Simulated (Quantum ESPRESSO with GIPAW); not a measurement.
# Working through the 17O shielding tensor of CaMgAsO4F (Tilasite)

A GIPAW calculation (PBEsol, plane-wave PAW, Quantum ESPRESSO with GIPAW in a patched development version; no macroscopic shape term) gives this shielding tensor, in ppm and Cartesian axes, for one O site of CaMgAsO4F (Tilasite) (atom 9; non-bridging on As; 4 neighbours; site symmetry 1):

```
    108.08       50.42      -38.89
     39.79       51.83      -14.96
    -33.75      -19.22       73.40
```

The cell is the C2/c form of a database entry, atoms relaxed, static and at 0 K.

**Task.** Find the isotropic shielding, the principal values, span and skew, and the reduced anisotropy and asymmetry.

1. The isotropic value is a third of the trace: (108.08 + 51.83 + 73.40) / 3 = 77.8 ppm.

2. Line positions depend to first order on the symmetric part alone, (σ + σᵀ)/2. The antisymmetric part, at most 5.3 ppm here, drops out. Less the isotropic value, the symmetric part is

```
     30.31       45.10      -36.32
     45.10      -25.94      -17.09
    -36.32      -17.09       -4.37
```

3. For this traceless matrix D, let p = tr(D²)/6 = 1484 and q = det(D)/2 = 46843. With φ = arccos(q / p^(3/2)) / 3 = 11.65°, the eigenvalues are 2√p cos(φ + 120°·m): 75.5, -24.3 and -51.2. So σ11 = 26.6, σ22 = 53.5 and σ33 = 153.2 ppm.

4. Span Ω = σ33 − σ11 = 126.6 ppm. Skew κ = 3(σ_iso − σ22)/Ω = 0.57.

5. In the Haeberlen order, zz is the value farthest from σ_iso (153.2), yy the nearest (53.5). The reduced anisotropy is σ_zz − σ_iso = 75.5 ppm and η = (σ_yy − σ_xx)/(σ_zz − σ_iso) = 0.36.

6. From the shielding alone, a static powder pattern of a rigid site is 126.6 ppm wide, with its peak 99.7 ppm from the most shielded edge; the quadrupolar coupling of this nucleus reshapes it and can swamp it.

Measured cost of this study's runs, whether or not they are used above (PBEsol, CaMgAsO4F, 16 atoms, k-mesh 4×4×3, cutoff 65 Ry), all on 4 MPI ranks of Intel Xeon 6975P-C (Granite Rapids), shared host:

| program | run | wall time |
| --- | --- | --- |
| Quantum ESPRESSO's pw.x | SCF | 5.7 min |
| Quantum ESPRESSO's gipaw.x | NMR shieldings | 41 min |

Each time is that of one step. Some steps read the files of earlier runs, which need not all be listed here.

[Banner, clock, file and message-heading lines were taken out of the pw.x and gipaw.x logs.]

[Logs are printed without paths, hosts, clocks, repeated set-up lines and the standing remarks that a program may print on its own settings, such as how far it seeks lower states.]

[Hosts, paths, dates, database ids (printed as entryN), source tags and the programs' standing remarks are cut or masked in the printed files.]

[This study's Quantum ESPRESSO runs used a patched development version (8.0dev).]
